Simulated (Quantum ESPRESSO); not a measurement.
Records of electronic-structure calculations.

Rb (Im-3m): from the cell to the phonon bands. Symmetry: Im-3m, No. 229, cubic system. Conventional cell: a = 5.374 Å, b = 5.374 Å, c = 5.374 Å, α = 90.00°, β = 90.00°, γ = 90.00°. Nearest to Rb lie 8 Rb at 4.65 Å. The calculation used DFT LDA, scalar-relativistic, plane waves, PseudoDojo norm-conserving pseudopotentials in Quantum ESPRESSO 7.5, with cutoff 46 Ry, 12×12×12 k-mesh, Marzari-Vanderbilt occupations, smearing width 0.02 Ry, response threshold 1.00e-18, 4×4×4 q-mesh in one of its runs. The space group after relaxation is Im-3m. The volume per atom is 77.6 Å³. The q mesh is 4×4×4, the lowest mode on the q mesh (acoustic ones at the zone centre apart) is 6.79 cm⁻¹ and the zero-point energy per atom is 6.24 meV. The heat capacity at 300 K is 24.9 J/(mol atoms K). The vibrational entropy at 300 K is 72.7 J/(mol atoms K) and the imaginary modes on the q mesh are none. Rb (Im-3m) is dynamically stable on the 4×4×4 mesh; its spectrum reaches 54 cm⁻¹. These are harmonic frequencies at zero temperature: anharmonic shifts and linewidths and thermal expansion are left out. The database entry behind the starting cell lists a temperature near 78 K. In a metal the frequencies hang on the k mesh and the smearing, most of all near Kohn anomalies.

```xyz
1
Lattice="2.6870 2.6870 2.6870 -2.6870 2.6870 2.6870 -2.6870 -2.6870 2.6870" Properties=species:S:1:pos:R:3 pbc="T T T"
Rb    0.0000    0.0000    0.0000
```

Measured cost of this study's runs, whether or not they are used above (LDA, Rb, 1 atom), on shared hosts:

| program | run | k-mesh | cutoff | q-mesh | hardware | runs | wall time |
| --- | --- | --- | --- | --- | --- | --- | --- |
| Quantum ESPRESSO's pw.x | SCF | 4×4×4 | 46 Ry | – | 4 MPI ranks of Arm Neoverse V1 | 1 | 1.5 s |
| Quantum ESPRESSO's pw.x | cell relaxation | 10×10×10 | 55 Ry | – | 4 MPI ranks of Arm Neoverse V1 | 1 | 65 s |
| Quantum ESPRESSO's pw.x | SCF | 12×12×12 | 46 Ry | – | 4 MPI ranks of Arm Neoverse V1 | 1 | 7.9 s |
| Quantum ESPRESSO's ph.x | phonons by linear response | 12×12×12 | 46 Ry | 4×4×4 | 4 MPI ranks of Arm Neoverse V1 | 1 | 29 min |
| Quantum ESPRESSO's q2r.x | real-space force constants | 12×12×12 | 46 Ry | 4×4×4 | 1 thread of Arm Neoverse V1 | 1 | 0.47 s |
| Quantum ESPRESSO's matdyn.x | phonon dispersion | 12×12×12 | 46 Ry | 4×4×4 | 1 thread of Arm Neoverse V1 | 2 | 0.45 to 0.46 s each |
| Quantum ESPRESSO's matdyn.x | phonon density of states | 12×12×12 | 46 Ry | 4×4×4 | 1 thread of Arm Neoverse V1 | 1 | 0.67 s |

Each time is that of one step. Some steps read the files of earlier runs, which need not all be listed here.

[Host names and launcher messages were left out of these logs when they were recorded.]

[Logs are printed without paths, hosts, clocks, repeated set-up lines and the standing remarks that a program may print on its own settings, such as how far it seeks lower states.]

[Hosts, paths, dates, database ids (printed as entryN), source tags and the programs' standing remarks are cut or masked in the printed files.]
